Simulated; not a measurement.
# TiO2 (Pbcn): Sb_O, q = −1

Aim: the structure, spin and electronic states of Sb_O in TiO2 (Pbcn) with charge −1. The model is a cell of 96 host atoms with 1 O taken out and 1 Sb put in.

Calculated with an electronic-structure code; plane-wave PAW DFT, r2SCAN; relaxation and single points of a defect supercell at fixed charge in a uniform background.

**1. Set-up**

The cell holds 96 atoms: 32 Ti, 63 O and 1 Sb. Its edges and angles: a = 9.092 Å, b = 11.028 Å, c = 9.789 Å, α = 90.0°, β = 90.0°, γ = 90.0°. It derives from TiO2 (space group Pbcn). Nearest the centre at fractional (0.386, 0.559, 0.540): Sb47 at 0.00 Å, Ti39 at 1.87 Å, Ti76 at 1.95 Å, Ti62 at 2.10 Å, O54 at 2.58 Å, O94 at 2.66 Å, O17 at 2.76 Å, O41 at 2.76 Å. The cell carries charge −1.

Known beforehand: the electronic dielectric constant, (8.12, 6.56, 7.66), and the static one, (96.87, 32.60, 88.33), computed on the host (DFPT, PBEsol, on the r2SCAN cell), and a cell off the functional's own equilibrium shifts the ionic part.

The cell's shortest repeat is 9.1 Å.

**2. Relaxing the atoms, r2SCAN**

Each atom starts 0.05 Å or so off its site in a random direction. Forces are taken at one point at (¼, ¼, ¼). The cell holds 1 electron more than the neutral one, with a uniform background that keeps it neutral on the whole.

Input file qm1.relax/input.yaml:

```yaml
crystal:
  lattice:
    - [9.09219236, 0.0, 0.0]
    - [0.0, 11.02767219, 0.0]
    - [0.0, 0.0, 9.78926936]
  atoms:
    - { symbol: Ti, position: [0.25, 0.33790918, 0.375] }
    - { symbol: Ti, position: [0.0, 0.41209082, 0.125] }
[... 3 atom lines left out ...]
    - { symbol: O, position: [0.11443544, 0.44091944, 0.45958336] }
    - { symbol: O, position: [0.38556456, 0.44091944, 0.29041664] }
[... 1 atom line left out ...]
    - { symbol: O, position: [0.36443544, 0.19091944, 0.29041664] }
[... 2 atom lines left out ...]
    - { symbol: O, position: [0.13556456, 0.19091944, 0.45958336] }
    - { symbol: Ti, position: [0.25, 0.33790918, 0.875] }
    - { symbol: Ti, position: [0.0, 0.41209082, 0.625] }
    - { symbol: Ti, position: [0.25, 0.16209082, 0.625] }
[... 1 atom line left out ...]
    - { symbol: O, position: [0.36443544, 0.30908056, 0.54041664] }
[... 1 atom line left out ...]
    - { symbol: O, position: [0.38556456, 0.44091944, 0.79041664] }
    - { symbol: O, position: [0.13556456, 0.30908056, 0.70958336] }
    - { symbol: O, position: [0.36443544, 0.19091944, 0.79041664] }
[... 3 atom lines left out ...]
    - { symbol: Ti, position: [0.25, 0.83790918, 0.375] }
[... 1 atom line left out ...]
    - { symbol: Ti, position: [0.25, 0.66209082, 0.125] }
    - { symbol: Ti, position: [0.0, 0.58790918, 0.375] }
[... 4 atom lines left out ...]
    - { symbol: O, position: [0.36443544, 0.69091944, 0.29041664] }
    - { symbol: O, position: [0.11443544, 0.55908056, 0.20958336] }
[... 1 atom line left out ...]
    - { symbol: O, position: [0.13556456, 0.69091944, 0.45958336] }
    - { symbol: Ti, position: [0.25, 0.83790918, 0.875] }
[... 1 atom line left out ...]
    - { symbol: Ti, position: [0.25, 0.66209082, 0.625] }
    - { symbol: Ti, position: [0.0, 0.58790918, 0.875] }
    - { symbol: O, position: [0.36443544, 0.80908056, 0.54041664] }
[... 2 atom lines left out ...]
    - { symbol: O, position: [0.13556456, 0.80908056, 0.70958336] }
    - { symbol: O, position: [0.36443544, 0.69091944, 0.79041664] }
    - { symbol: O, position: [0.11443544, 0.55908056, 0.70958336] }
    - { symbol: Sb, position: [0.38556456, 0.55908056, 0.54041664] }
[... 1 atom line left out ...]
    - { symbol: Ti, position: [0.75, 0.33790918, 0.375] }
    - { symbol: Ti, position: [0.5, 0.41209082, 0.125] }
[... 3 atom lines left out ...]
    - { symbol: O, position: [0.61443544, 0.44091944, 0.45958336] }
[... 1 atom line left out ...]
    - { symbol: O, position: [0.63556456, 0.30908056, 0.20958336] }
[... 3 atom lines left out ...]
    - { symbol: O, position: [0.63556456, 0.19091944, 0.45958336] }
[... 1 atom line left out ...]
    - { symbol: Ti, position: [0.5, 0.41209082, 0.625] }
[... 3 atom lines left out ...]
    - { symbol: O, position: [0.61443544, 0.44091944, 0.95958336] }
[... 1 atom line left out ...]
    - { symbol: O, position: [0.63556456, 0.30908056, 0.70958336] }
[... 4 atom lines left out ...]
    - { symbol: Ti, position: [0.75, 0.83790918, 0.375] }
[... 2 atom lines left out ...]
    - { symbol: Ti, position: [0.5, 0.58790918, 0.375] }
[... 1 atom line left out ...]
    - { symbol: O, position: [0.61443544, 0.94091944, 0.45958336] }
[... 3 atom lines left out ...]
    - { symbol: O, position: [0.61443544, 0.55908056, 0.20958336] }
[... 1 atom line left out ...]
    - { symbol: O, position: [0.63556456, 0.69091944, 0.45958336] }
[... 1 atom line left out ...]
    - { symbol: Ti, position: [0.5, 0.91209082, 0.625] }
    - { symbol: Ti, position: [0.75, 0.66209082, 0.625] }
    - { symbol: Ti, position: [0.5, 0.58790918, 0.875] }
[... 3 atom lines left out ...]
    - { symbol: O, position: [0.63556456, 0.80908056, 0.70958336] }
[... 1 atom line left out ...]
    - { symbol: O, position: [0.61443544, 0.55908056, 0.70958336] }
    - { symbol: O, position: [0.88556456, 0.55908056, 0.54041664] }
    - { symbol: O, position: [0.63556456, 0.69091944, 0.95958336] }
  host:
    repeats: [2, 2, 2]
    atoms:
      - { symbol: Ti, position: [0.5, 0.67581836, 0.75] }
      - { symbol: Ti, position: [0.0, 0.82418164, 0.25] }
      # ... 10 more atoms of the perfect host
total_charge: -1
basis:
  ecutwfc: 500
  xc_grid: 2
hamiltonian:
  xc: r2scan
  pseudopotentials: { kind: paw, paw: { folder: soft_1 } }
kpoints:
  mp_grid: { grid: [1, 1, 1], shift: [0.25, 0.25, 0.25] }
scf:
  occupations: { method: fixed }
  max_iter: 60
output:
  forces: true
  charged_corrections:
    epsilon: [8.12, 6.56, 7.66]
    static_epsilon: [96.87, 32.6, 88.33]
    defect_position: [0.385565, 0.559081, 0.540417]
relax:
  f_tol: 0.02
  max_steps: 80
  random_displacement: { amplitude: 0.05, seed: 6657 }
checkpoint:
  write: "../qm1.relax.run"
  compress: false
  write_wavefunctions: true
  write_every: 100000
```

Started as:

```sh
> dft run input.yaml --threads 8 --pin off --max-ram 15073MiB --backend cpu --events-out ev --progress --plain --runs-dir out
```

Numbers of over 12 decimals in the logs are rounded to 6 here.

The program printed:

```text
[... repeated set-up lines and file paths are left out, and long positions are rounded to six places ...]
Engine: dft, aarch64-unknown-linux-gnu
Pseudopotentials: kind: paw
Pseudopotential: Ti, paw, valence charge 12, recommended cutoff 500 eV (meta_gga), soft_1/Ti.paw
Pseudopotential: O, paw, valence charge 6, recommended cutoff 500 eV (meta_gga), soft_1/O.paw
Pseudopotential: Sb, paw, valence charge 15, recommended cutoff 500 eV (meta_gga), soft_1/Sb.paw
Functional definition: r2SCAN
  parameter k0 = 0.174
  parameter k1 = 0.065
  parameter a1 = 4.9479
  exchange = r2scan_x(k0 = k0, k1 = k1, a1 = a1)
  correlation = r2scan_c
Crystal: 96 atoms, lattice volume = 981.528 Å³
Basis set: ecut = 500 eV, 24899 PW (Γ), exchange–correlation on 144×162×144 points (8 copies of the dense FFT grid, shifted against one another)
Bands: 485, of which v1, the nominal top of the filled ones, is band 389 counted from 1 (388 counted from 0)
Symmetry: 1 space group operations
k-points: 1
Non-local potential: Ti, projectors of the file, l = 0: 3, l = 1: 2, l = 2: 3, l = 3: 1
Non-local potential: O, projectors of the file, l = 0: 2, l = 1: 2, l = 2: 1
Non-local potential: Sb, projectors of the file, l = 0: 2, l = 1: 2, l = 2: 2, l = 3: 1
PAW form: soft (Blöchl's): semilocal exchange-correlation on the pseudo side does not see the compensation charge
PAW frozen core: Ti, regenerated for the run's functional (the file was generated under x = pbe(κ = 0.804, μ = 0.219515), c = pbe(β = 0.066725))
PAW frozen core: O, regenerated for the run's functional (the file was generated under x = pbe(κ = 0.804, μ = 0.219515), c = pbe(β = 0.066725))
PAW frozen core: Sb, regenerated for the run's functional (the file was generated under x = pbe(κ = 0.804, μ = 0.219515), c = pbe(β = 0.066725))
PAW one-centre angular grid: Ti, 590 points (default); XC on 160 Gauss nodes
PAW one-centre angular grid: O, 302 points (default); XC on 160 Gauss nodes
PAW one-centre angular grid: Sb, 590 points (default); XC on 160 Gauss nodes
Initial density: superposition of atomic densities (chi_scale 0.1, normalization cell, long waves kept (reshape's long-wave potential 0.64 eV rms))
Initial wavefunctions: pseudopotential atomic-orbital guess
Functional: x = r2scan, c = r2scan; τ floored in thin density (d = 2e-4 eV/Å³)
SCF iter   1: F=—  HF=-122589.162872 eV  |F-HF|=—  |Δ(HF+E_count)|=         —  Δρ=9.81e-2  dr2=2.21e2  dr2_τ=1.15e1  ethr=3.10e-3  ⟨swp⟩=5.0  Hψ=1448  notcnv=0  defer=93
preconditioner: auto → Resta (q_TF=auto, 2.625 Å⁻¹)  ε∞=7.3  [insulator: Δε(μ)=0.092 eV  Ē_g=10.699 eV  n_scr=286 (ndim 8)  ℏωp=26.8 eV  f_vac=0.000  ε∞_Penn≈7.3]
SCF iter   2: F=—  HF=-122581.058984 eV  |F-HF|=—  |Δ(HF+E_count)|=    8.10e0  Δρ=5.74e-2  dr2=3.42e1  dr2_τ=4.46e0  ethr=3.10e-3  ⟨swp⟩=3.0  Hψ=898  notcnv=0  defer=91
SCF iter   3: F=—  HF=-122578.224877 eV  |F-HF|=—  |Δ(HF+E_count)|=    2.83e0  Δρ=2.75e-2  dr2=7.37e0  dr2_τ=3.76e-1  ethr=3.10e-3  ⟨swp⟩=2.0  Hψ=895  notcnv=0  defer=81
SCF iter   4: F=—  HF=-122578.674610 eV  |F-HF|=—  |Δ(HF+E_count)|=   4.50e-1  Δρ=1.33e-2  dr2=2.39e0  dr2_τ=1.72e-1  ethr=9.47e-4  ⟨swp⟩=3.0  Hψ=926  notcnv=0  defer=88
SCF iter   5: F=—  HF=-122578.465809 eV  |F-HF|=—  |Δ(HF+E_count)|=   2.09e-1  Δρ=5.93e-3  dr2=5.23e-1  dr2_τ=3.09e-2  ethr=3.07e-4  ⟨swp⟩=3.0  Hψ=1308  notcnv=0  defer=92
SCF iter   6: F=—  HF=-122578.425573 eV  |F-HF|=—  |Δ(HF+E_count)|=   4.02e-2  Δρ=2.49e-3  dr2=7.36e-2  dr2_τ=5.86e-3  ethr=6.72e-5  ⟨swp⟩=3.0  Hψ=766  notcnv=0  defer=94
SCF iter   7: F=—  HF=-122578.423282 eV  |F-HF|=—  |Δ(HF+E_count)|=   2.29e-3  Δρ=1.20e-3  dr2=1.63e-2  dr2_τ=1.37e-3  ethr=9.46e-6  ⟨swp⟩=2.0  Hψ=881  notcnv=0  defer=94
SCF iter   8: F=—  HF=-122578.423637 eV  |F-HF|=—  |Δ(HF+E_count)|=   3.55e-4  Δρ=6.08e-4  dr2=4.60e-3  dr2_τ=3.93e-4  ethr=2.10e-6  ⟨swp⟩=3.0  Hψ=766  notcnv=0  defer=94
SCF iter   9: F=—  HF=-122578.425091 eV  |F-HF|=—  |Δ(HF+E_count)|=   1.45e-3  Δρ=2.71e-4  dr2=1.11e-3  dr2_τ=7.59e-5  ethr=5.91e-7  ⟨swp⟩=3.0  Hψ=764  notcnv=0  defer=94
SCF iter  10: F=—  HF=-122578.425066 eV  |F-HF|=—  |Δ(HF+E_count)|=   2.45e-5  Δρ=1.24e-4  dr2=2.12e-4  dr2_τ=1.32e-5  ethr=1.42e-7  ⟨swp⟩=2.0  Hψ=844  notcnv=0  defer=94
SCF iter  11: F=—  HF=-122578.425068 eV  |F-HF|=—  |Δ(HF+E_count)|=   2.24e-6  Δρ=6.41e-5  dr2=4.06e-5  dr2_τ=3.57e-6  ethr=2.73e-8  ⟨swp⟩=3.0  Hψ=762  notcnv=0  defer=94
SCF iter  12: F=-122578.425071 eV  HF=-122578.425072 eV  |F-HF|=1.42e-6  |Δ(HF+E_count)|=   4.19e-6  Δρ=2.38e-5  dr2=5.89e-6  dr2_τ=4.31e-7  ethr=1.29e-9  ⟨swp⟩=5.0  Hψ=1432  notcnv=0
SCF 1 converged in 12 iterations: F = -122578.425071 eV  dr2 = 5.89e-6
  greatest PAW one-centre occupation: 1.003 electrons in one spin orbital (limit 2), on the Ti atom at site 38 (counted from 0), in its partial waves of l = 1
relax step   1: F+E_penalty+E_count = -122578.42507107 eV  Δ(F+E_penalty+E_count) = +0.000e0 eV  max|allowed force component| = 1.700e1 eV/Å  Δτ_max = 0.0000 Å  (12 SCF iters, dr2 threshold 1.00e-5 eV, accepted)
[... the SCF cycles and remarks between the steps are left out from here to the last step ...]
relax step   2: F+E_penalty+E_count = -122585.92268647 eV  Δ(F+E_penalty+E_count) = -7.498e0 eV  max|allowed force component| = 6.260e0 eV/Å  Δτ_max = 0.1949 Å  (8 SCF iters, dr2 threshold 1.00e-4 eV, accepted)
relax step   3: F+E_penalty+E_count = -122590.51317110 eV  Δ(F+E_penalty+E_count) = -4.590e0 eV  max|allowed force component| = 2.438e0 eV/Å  Δτ_max = 0.1996 Å  (8 SCF iters, dr2 threshold 1.00e-4 eV, accepted)
relax step   4: F+E_penalty+E_count = -122592.22735951 eV  Δ(F+E_penalty+E_count) = -1.714e0 eV  max|allowed force component| = 6.148e-1 eV/Å  Δτ_max = 0.1953 Å  (8 SCF iters, dr2 threshold 1.00e-4 eV, accepted)
relax step   5: F+E_penalty+E_count = -122592.49429352 eV  Δ(F+E_penalty+E_count) = -2.669e-1 eV  max|allowed force component| = 5.345e-1 eV/Å  Δτ_max = 0.2000 Å  (9 SCF iters, dr2 threshold 2.40e-5 eV, accepted)
relax step   6: F+E_penalty+E_count = -122592.57792583 eV  Δ(F+E_penalty+E_count) = -8.363e-2 eV  max|allowed force component| = 2.300e-1 eV/Å  Δτ_max = 0.0474 Å  (7 SCF iters, dr2 threshold 1.82e-5 eV, accepted)
relax step   7: F+E_penalty+E_count = -122592.53892232 eV  Δ(F+E_penalty+E_count) = +3.900e-2 eV  max|allowed force component| = 3.286e-1 eV/Å  Δτ_max = 0.2000 Å  (8 SCF iters, dr2 threshold 9.80e-6 eV, rejected (line search))
relax step   8: F+E_penalty+E_count = -122592.63526813 eV  Δ(F+E_penalty+E_count) = -5.734e-2 eV  max|allowed force component| = 9.230e-2 eV/Å  Δτ_max = 0.0875 Å  (11 SCF iters, accepted)
relax step   9: F+E_penalty+E_count = -122592.63218634 eV  Δ(F+E_penalty+E_count) = +3.082e-3 eV  max|allowed force component| = 3.143e-1 eV/Å  Δτ_max = 0.1000 Å  (9 SCF iters, dr2 threshold 1.37e-6 eV, rejected (line search))
relax step  10: F+E_penalty+E_count = -122592.64739949 eV  Δ(F+E_penalty+E_count) = -1.213e-2 eV  max|allowed force component| = 5.901e-2 eV/Å  Δτ_max = 0.0491 Å  (10 SCF iters, accepted)
relax step  11: F+E_penalty+E_count = -122592.64882355 eV  Δ(F+E_penalty+E_count) = -1.424e-3 eV  max|allowed force component| = 1.129e-1 eV/Å  Δτ_max = 0.0392 Å  (8 SCF iters, dr2 threshold 5.61e-7 eV, accepted)
relax step  12: F+E_penalty+E_count = -122592.64356725 eV  Δ(F+E_penalty+E_count) = +5.256e-3 eV  max|allowed force component| = 3.348e-1 eV/Å  Δτ_max = 0.0750 Å  (8 SCF iters, dr2 threshold 5.21e-6 eV, rejected (line search))
relax step  13: F+E_penalty+E_count = -122592.65840375 eV  Δ(F+E_penalty+E_count) = -9.580e-3 eV  max|allowed force component| = 6.215e-2 eV/Å  Δτ_max = 0.0356 Å  (10 SCF iters, accepted)
relax step  14: F+E_penalty+E_count = -122592.66276318 eV  Δ(F+E_penalty+E_count) = -4.359e-3 eV  max|allowed force component| = 5.233e-2 eV/Å  Δτ_max = 0.0375 Å  (8 SCF iters, dr2 threshold 1.17e-6 eV, accepted)
relax step  15: F+E_penalty+E_count = -122592.66605469 eV  Δ(F+E_penalty+E_count) = -3.292e-3 eV  max|allowed force component| = 5.476e-2 eV/Å  Δτ_max = 0.0555 Å  (9 SCF iters, dr2 threshold 8.30e-7 eV, accepted)
relax step  16: F+E_penalty+E_count = -122592.63273980 eV  Δ(F+E_penalty+E_count) = +3.331e-2 eV  max|allowed force component| = 3.493e-1 eV/Å  Δτ_max = 0.0844 Å  (9 SCF iters, dr2 threshold 2.13e-6 eV, rejected (line search))
relax step  17: F+E_penalty+E_count = -122592.66846702 eV  Δ(F+E_penalty+E_count) = -2.412e-3 eV  max|allowed force component| = 3.566e-2 eV/Å  Δτ_max = 0.0381 Å  (10 SCF iters, accepted)
relax step  18: F+E_penalty+E_count = -122592.66893664 eV  Δ(F+E_penalty+E_count) = -4.696e-4 eV  max|allowed force component| = 3.475e-2 eV/Å  Δτ_max = 0.0060 Å  (7 SCF iters, dr2 threshold 5.40e-7 eV, accepted)
relax step  19: F+E_penalty+E_count = -122592.66934274 eV  Δ(F+E_penalty+E_count) = -4.061e-4 eV  max|allowed force component| = 1.314e-2 eV/Å  Δτ_max = 0.0034 Å  (6 SCF iters, dr2 threshold 5.12e-7 eV, accepted)
iter 1 solved again at ethr=2.09e-11 eV; its pass at ethr=3.10e-3 eV (dr2=1.63e-7 eV) is discarded
SCF iter   1: F=—  HF=-122592.669343 eV  |F-HF|=—  |Δ(HF+E_count)|=         —  Δρ=4.28e-6  dr2=1.63e-7  dr2_τ=1.62e-8  ethr=2.09e-11  ⟨swp⟩=1.0  Hψ=1184  notcnv=0  defer=79
SCF iter   2: F=-122592.669343 eV  HF=-122592.669343 eV  |F-HF|=5.21e-9  |Δ(HF+E_count)|=   1.11e-8  Δρ=2.44e-6  dr2=5.86e-8  dr2_τ=5.49e-9  ethr=1.29e-11  ⟨swp⟩=3.0  Hψ=1622  notcnv=0
SCF 20 converged in 2 iterations: F = -122592.669343 eV  dr2 = 5.86e-8
relax step  20: F+E_penalty+E_count = -122592.66934279 eV  Δ(F+E_penalty+E_count) = -5.025e-8 eV  max|allowed force component| = 1.314e-2 eV/Å  Δτ_max = 0.0000 Å  (2 SCF iters, accepted)
NSCF: frozen V_eff on 1 k-points
the band table was solved once a step of the walk had ended and its energy, with any forces and stress, was formed, with the checks that follow a solve (1823 applications of the Hamiltonian). They found nothing against the state; [...]
iter 1 solved again at ethr=7.55e-12 eV; its pass at ethr=3.10e-3 eV (dr2=5.88e-8 eV) is discarded
SCF iter   1: F=—  HF=-122592.669343 eV  |F-HF|=—  |Δ(HF+E_count)|=         —  Δρ=2.44e-6  dr2=5.88e-8  dr2_τ=5.50e-9  ethr=7.55e-12  ⟨swp⟩=1.0  Hψ=1346  notcnv=0
SCF iter   2: F=-122592.669343 eV  HF=-122592.669343 eV  |F-HF|=1.16e-9  |Δ(HF+E_count)|=   7.97e-9  Δρ=1.54e-6  dr2=2.62e-8  dr2_τ=1.78e-9  ethr=7.55e-12  ⟨swp⟩=5.0  Hψ=1325  notcnv=0
SCF 21 converged in 2 iterations: F = -122592.669343 eV  dr2 = 2.62e-8
NSCF: frozen V_eff on 1 k-points
the band table was solved once a step of the walk had ended and its energy, with any forces and stress, was formed, with the checks that follow a solve (1375 applications of the Hamiltonian). They found nothing against the state; [...]
SCF converged after 2 iterations
Free energy (F): -122592.669343 eV
Harris-Foulkes:  -122592.669343 eV  (|F-HF|=1.16e-9)
Internal energy: -122592.669343 eV  (E = F + TS)
E sigma→0 (E₀):  -122592.669343 eV
Fermi energy:    11.707855 eV
--- Per-component energies (eV) ---
  E_band       = -6681.089306
  E_kinetic    = 19868.875226
  E_local      = -50068.289563  (includes V_loc(G=0)·N_el)
  E_nonlocal   = 5455.505693
  E_hartree    = 18957.625274
  E_xc         = -8230.193655
  E_vxc        = -11790.020357  (∫ρ·V_xc dr)
  E_paw        = -48492.468661  (= ΣΔE_a)
  E_vpaw       = -8815.011955  (= ΣTr[D̂ρ^β])
  E_aug_tail   = 0.016542  (compensation charges beyond the density's cutoff)
  E_vtau       = 752.584046  (kinetic-family band-sum trace: ∫τ·v_τ [+ j·A + Jᵃ·Aᵃ] dr)
  E_ewald      = -60074.123362
  E_core_change = -9.616838  (= ΣΔE_core)
  E_smearing   = -0.000000  (= −TS)
  E_closure    = -0.000000  (closes the sum)
  E_deformation_potential = -19.506436  (in the stress; not in F)
  Σ components = -122592.669343   (vs F -122592.669343, Δ=0.00e0)
--- Forces (eV/Å), atoms counted from 1 ---
  atom   1  Ti    -0.01200180     0.00303998     0.01174528
  atom   2  Ti    -0.00586401     0.00341051     0.00450586
  [... 4 atoms left out ...]
  atom   7  O     -0.00161473    -0.00442243     0.00174339
  [... 9 atoms left out ...]
  atom  17  O      0.00264314     0.00224134    -0.00178395
  [... 1 atom left out ...]
  atom  19  O      0.00032722    -0.00456047    -0.00546612
  [... 19 atoms left out ...]
  atom  39  Ti    -0.00026373    -0.00641572     0.00445428
  [... 1 atom left out ...]
  atom  41  O      0.00279273     0.00087603    -0.00048697
  [... 5 atoms left out ...]
  atom  47  Sb     0.00030638    -0.00207062    -0.00132020
  [... 6 atoms left out ...]
  atom  54  O     -0.00192181     0.00171588     0.00732265
  [... 7 atoms left out ...]
  atom  62  Ti     0.00209376    -0.00677615     0.00188881
  [... 13 atoms left out ...]
  atom  76  Ti     0.00642432     0.00684568     0.00300284
  [... 17 atoms left out ...]
  atom  94  O      0.00355617     0.00423311    -0.00133140
  [... 2 atoms left out ...]
  max |Σ_I F_I| component: 3.03e-3 eV/Å
--- Charged-cell corrections in eV (Makov–Payne, q = -1.000 e, ε = [96.870, 32.600, 88.330]) ---
  F (periodic)     = -122592.669343  (uncorrected; the corrections below are reported, never added to it)
  E_corr1          = +0.025420  (monopole, q²α_M/2ε̄L, of the cell on which ε is isotropic)
  F Makov-Payne    = -122592.643923  (F + E_corr1; no measured alignment; for a localised charge, not one spread in a band: unchecked)
  no potential alignment in this run, which stands beside a crystal: run the host's input off dft write-host-input, and read the two finished runs by dft place-levels (neither reads a slab, a wire or a sheet, whose cell leaves a vacuum)
--- Band table (eV) ---
  k-point 0: bands = ["-49.8082", "-49.6678", "-49.6377", "-49.6271", [... 477 left out ...] "14.1521", "14.2284", "14.4485", "14.5929"]
--- Relaxed structure (20 steps of the walk, 16 accepted, 0 SCFs on fresh bases) ---
  F+E_penalty+E_count = -122592.66934279 eV   max|allowed force component| = 1.314e-2 eV/Å
  atoms:
    - { symbol: Ti, position: [0.263588, 0.346651, 0.380551] }
    - { symbol: Ti, position: [0.006567, 0.409278, 0.129924] }
    [... 4 atoms left out ...]
    - { symbol: O, position: [0.394199, 0.444946, 0.269127] }
    [... 9 atoms left out ...]
    - { symbol: O, position: [0.371327, 0.287728, 0.539272] }
    [... 1 atom left out ...]
    - { symbol: O, position: [0.389221, 0.436377, 0.788226] }
    [... 19 atoms left out ...]
    - { symbol: Ti, position: [0.211559, 0.688767, 0.646200] }
    [... 1 atom left out ...]
    - { symbol: O, position: [0.355802, 0.812556, 0.539187] }
    [... 5 atoms left out ...]
    - { symbol: Sb, position: [0.372480, 0.551352, 0.509477] }
    [... 6 atoms left out ...]
    - { symbol: O, position: [0.625619, 0.422801, 0.467943] }
    [... 7 atoms left out ...]
    - { symbol: Ti, position: [0.511255, 0.382169, 0.625449] }
    [... 13 atoms left out ...]
    - { symbol: Ti, position: [0.529061, 0.633033, 0.315425] }
    [... 17 atoms left out ...]
    - { symbol: O, position: [0.612255, 0.557646, 0.705222] }
    [... 2 atoms left out ...]
```

Run time: 8.2 min. Hardware: 8 threads of Arm Neoverse V2, shared host; peak memory 3.7 GiB; 64 min of CPU time.

(Continued in part 2 of 2.)

[Logs are printed without paths, hosts, clocks, repeated set-up lines and the standing remarks that a program may print on its own settings, such as how far it seeks lower states.]

[Hosts, paths, dates, database ids (printed as entryN), source tags and the programs' standing remarks are cut or masked in the printed files.]

[A defect's name tells the site on which it was built; relaxed atoms can leave that site.]

[For some hosts the program warned that the k-mesh of the response run may be too coarse for force constants and the static dielectric constant; such warnings are not shown here.]
